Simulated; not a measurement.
# LaCrO3: the spin model worked by hand

Given the computed couplings of LaCrO3, work out by hand what they imply, and check the program's own numbers.

Method: PBEsol with U = 3.5 eV on Cr d; plane-wave spin-polarised DFT, collinear, default PAW files, exchange couplings from one run's states.

**What experiment says.**

For LaCrO3, orthorhombic perovskite (solid-state synthesized), “Emergent room-temperature ferroelectricity in spark-plasma sintered DyCrO3 and LaCrO3” (2023, arxiv:2305.11546) gives, by SQUID magnetometry: ordering temperature (Neel temperature) about 290 K.

In doubt: warnings of the run leave room for a lower electronic state (in some of the runs), so energies may not be the lowest and differences between runs may mislead; couplings from runs with rigid moments are approximate, which bears on exchange couplings and what follows from them.

### Step 1. The starting structure

The structure is orthorhombic, space group Pnma (No. 62). Conventional cell: a = 5.476 Å, b = 7.758 Å, c = 5.513 Å, α = 90.00°, β = 90.00°, γ = 90.00°. Nearest to La lie 12 O at 2.45 to 3.13 Å. Nearest to Cr lie 6 O at 1.95 to 2.00 Å. Nearest to O lie 2 Cr at 1.97 Å and 4 La at 2.45 to 3.07 Å. Nearest to O lie 2 Cr at 1.95 to 2.00 Å and 4 La at 2.46 to 3.13 Å. Farther neighbours and most contacts between anions are not listed.

### Step 2. The couplings

Input file input.yaml:

```yaml
crystal:
  lattice:
    - [5.4759, 0.0, 0.0]
    - [0.0, 7.7585, 0.0]
    - [0.0, 0.0, 5.5133]
  atoms:
    - { symbol: La, position: [0.982, 0.25, 0.5029] }
    - { symbol: La, position: [0.018, 0.75, 0.4971] }
    - { symbol: La, position: [0.518, 0.75, 0.0029] }
    - { symbol: La, position: [0.482, 0.25, 0.9971] }
    - { symbol: Cr, position: [0.0, 0.0, 0.0], spin: 2.3 }
    - { symbol: Cr, position: [0.0, 0.5, 0.0], spin: -2.3 }
    - { symbol: Cr, position: [0.5, 0.0, 0.5], spin: -2.3 }
    - { symbol: Cr, position: [0.5, 0.5, 0.5], spin: 2.3 }
    - { symbol: O, position: [0.5007, 0.25, 0.4406] }
    - { symbol: O, position: [0.4993, 0.75, 0.5594] }
    - { symbol: O, position: [0.9993, 0.75, 0.9406] }
    - { symbol: O, position: [0.0007, 0.25, 0.0594] }
    - { symbol: O, position: [0.7312, 0.0376, 0.7751] }
    - { symbol: O, position: [0.2688, 0.5376, 0.2249] }
    - { symbol: O, position: [0.7688, 0.9624, 0.2751] }
    - { symbol: O, position: [0.2312, 0.4624, 0.7249] }
    - { symbol: O, position: [0.2688, 0.9624, 0.2249] }
    - { symbol: O, position: [0.7312, 0.4624, 0.7751] }
    - { symbol: O, position: [0.2312, 0.0376, 0.7249] }
    - { symbol: O, position: [0.7688, 0.5376, 0.2751] }
magnetization:
  spin_polarized: true
kpoints:
  mp_grid: { grid: [4, 4, 4] }
  band_path:
    path:
      - [0.0, 0.0, 0.0]
      - [0.5, 0.0, 0.0]
      - [0.5, 0.5, 0.0]
      - [0.0, 0.0, 0.0]
      - [0.0, 0.0, 0.5]
      - [0.5, 0.5, 0.5]
      - [0.0, 0.5, 0.0]
    npoints: 11
hamiltonian:
  xc: pbesol
  hubbard:
    sites: [{ species: Cr, l: d, u_eff: 3.5, starting_ns: occupation_matrices }]
    projectors: ortho-atomic
scf:
  occupations: { method: fermi_dirac, width: 0.1 }
  lower_state_search: "off"
output:
  write_bands: true
  eigenstates:
    nscf_kmesh: { grid: [6, 4, 6] }
    top_band: c172
    exchange_couplings: { magnetic: [{ species: Cr }] }
checkpoint:
  read: ground.run
```

Run with:

```console
> dft run input.yaml --threads 32 --pin off --max-ram 92160MiB --backend cuda --events-out ev --progress --plain --runs-dir out --max-vram 78GiB
```

Numbers of over 12 decimals in the logs are rounded to 6 here.

What it wrote:

```text
Warning: checkpoint.read: this deck types DFT+U occupations (hamiltonian.hubbard.sites[].starting_ns) that are not shown to be those of the saved run. The run lays them and its moments on the saved charge alone, without the saved matrices and orbitals. Where it can, it adopts starting moments for atoms that the deck gives none. It can end on another state than the saved one. A deck that types no starting_ns takes the saved state as far as its other differences allow
[...]
k-point 29 ↓: bands = ["-59.4332", "-59.4332", "-56.5018", "-56.5018", "-30.9108", "-30.9108", "-30.8972", "-30.8972", "-30.8927", "-30.8927", "-28.0562", "-28.0562", "-28.0245", "-28.0245", "-28.0173", "-28.0173", "-18.1291", "-18.1291", "-18.1278", "-18.1278", "-5.7065", "-5.7065", "-5.6962", "-5.6962", "-4.7793", "-4.7793", "-4.7709", "-4.7709", "-4.2331", "-4.2331", "-4.2240", "-4.2240", "-1.6793", "-1.6793", " [...]
Occupation matrices written to <dir>
[key lines of the parts left out:]
SCF converged after 12 iterations
```

The job ended after 39 s (1 × NVIDIA GB200 with 32 threads of Arm Neoverse V2, shared host; peak memory 5.4 GiB; 5.5 min of CPU time).

This run about the antiferromagnetic state, at constrained moments, gave the couplings below. The convention is E = −Σ J_ij e_i·e_j over ordered pairs of unit vectors, so every pair counts twice and J > 0 favours parallel moments. The Cr atoms that carry the moments see the same couplings, so one of them stands for all; s is +1 for neighbours whose moment is parallel in this state and −1 for opposed ones.

| distance (Å) | neighbours z | s | J (meV) |
| --- | --- | --- | --- |
| 3.88 | 2 | -1 | -7.04 |
| 3.89 | 4 | -1 | -6.12 |
| 5.48 | 2 | +1 | -0.221 |
| 5.49 | 8 | +1 | -0.18 |

Shells beyond 5.49 Å are left out: from this cut on the running sum stays, over the next shells, within 2.5 % of the sum out to 8.7 Å, so closeness to the program's value is partly built in; the exercise shows the formula.

### Step 3. Mean-field temperature

Replace the neighbours of one spin by their thermal mean, ⟨e_j⟩ = s_j m ẑ. Since each pair enters the energy twice, the spin feels E = −h e_z with h = 2 J₀ m and J₀ = Σ z s J. A classical unit vector in this field has m = L(h/k_BT), and the Langevin function starts as L(x) ≈ x/3. A solution with m ≠ 0 first appears where 2 J₀/(3 k_BT) = 1.

| distance (Å) | z × s × J | term (meV) | running J₀ (meV) | 2 J₀/3k_B (K) |
| --- | --- | --- | --- | --- |
| 3.88 | 2 × (-1) × (-7.04) | 14.1 | 14.1 | 109 |
| 3.89 | 4 × (-1) × (-6.12) | 24.5 | 38.6 | 298 |
| 5.48 | 2 × (+1) × (-0.221) | -0.442 | 38.1 | 295 |
| 5.49 | 8 × (+1) × (-0.18) | -1.44 | 36.7 | 284 |

With k_B = 0.08617 meV/K: T = 2 × 36.68 / (3 × 0.08617) = 284 K. The program, summing all shells, gives 285 K.

### Step 4. A check against total energies

The energy of a collinear order is −Σ z s J a spin, with the signs s of that order. Summed by program over every pair out to 8.7 Å, against the free energies of self-consistent runs at a smearing of 0.1 eV (meV a magnetic atom, above «antiferro +−−+»; q in fractions of the reciprocal vectors of the smallest cell):

| typed order | from the couplings | self-consistent | largest moment (μB) |
| --- | --- | --- | --- |
| antiferro ++−− | 25.6 | 24.2 | 2.35 |
| antiferro q=(1/2,0,0) +−+−+−−+ | 36.9 | 34.8 | 2.35 |
| antiferro +−+− | 46.0 | 44.0 | 2.36 |
| ferro ++++ | 77.3 | 73.1 | 2.36 |

### Step 5. Summary of results

- J₀ from the table: 36.7 meV
- mean-field temperature by hand: 284 K
- mean-field temperature of the program: 285 K

What this shows: The table gives J₀ = 36.7 meV and a mean-field temperature of 284 K, 0.57 % from the program's value. Summed by distance, the neighbours at 3.89 Å support the order most, with 24.5 meV. The negative terms, 2 of 4, work against the order and lower J₀ by 1.88 meV together. The couplings miss the energies of the other orders by up to 6 %; leaving out the last 1 Å of pairs moves the sums by up to 0.483 meV. Fluctuations lower the estimate: 185 K by Tyablikov, against 285 K in mean field. Possible causes of the miss against experiment: the U used is a customary value (see the range over U); classical spins order lower than quantum ones.

To bear in mind: The temperatures are classical; the common factor (S+1)/S = 1.7 would raise each of them, so which level comes nearest to experiment can rest on a cancellation. In sibling runs with other settings (the kind of rotation, the Hubbard U, the functional and Hund's J; 1 of 6 at rigid moments) the mean-field temperature, where this order stays the lowest by its couplings, runs from 243 to 497 K. This exercise is set only for crystals whose listed pairs give the program's mean-field value within 4 %, so that agreement is no test of the method. Temperatures are for classical spins of fixed length. The cell is a database entry; whether it is the phase that this substance takes at low temperature was not checked, so the results belong to this structure alone. The program's own search for lower states was off in the run that this rests on.

Calculation against experiment:

```
                quantity  measured  mean field, by hand      Tyablikov
ordering temperature (K)       290         284 (-2.2 %)  185 (-36.3 %)
```

Measured values from arxiv:2305.11546 (2023).

How well it matches: For the ordering temperature, of the levels listed nearest comes mean field, by hand (-2.2 %) and farthest Tyablikov (-36.3 %). No cell relaxation is part of this session.

[Logs and program files are shortened in this print: banners, set-up blocks, solver, clock and traceback lines can be left out without a mark of their own.]

[Logs are printed without paths, hosts, clocks, repeated set-up lines and the standing remarks that a program may print on its own settings, such as how far it seeks lower states.]

[Hosts, paths, dates, database ids (printed as entryN), source tags and the programs' standing remarks are cut or masked in the printed files.]

[Where a cell is said to come from a database of computed structures, the database is the Materials Project.]
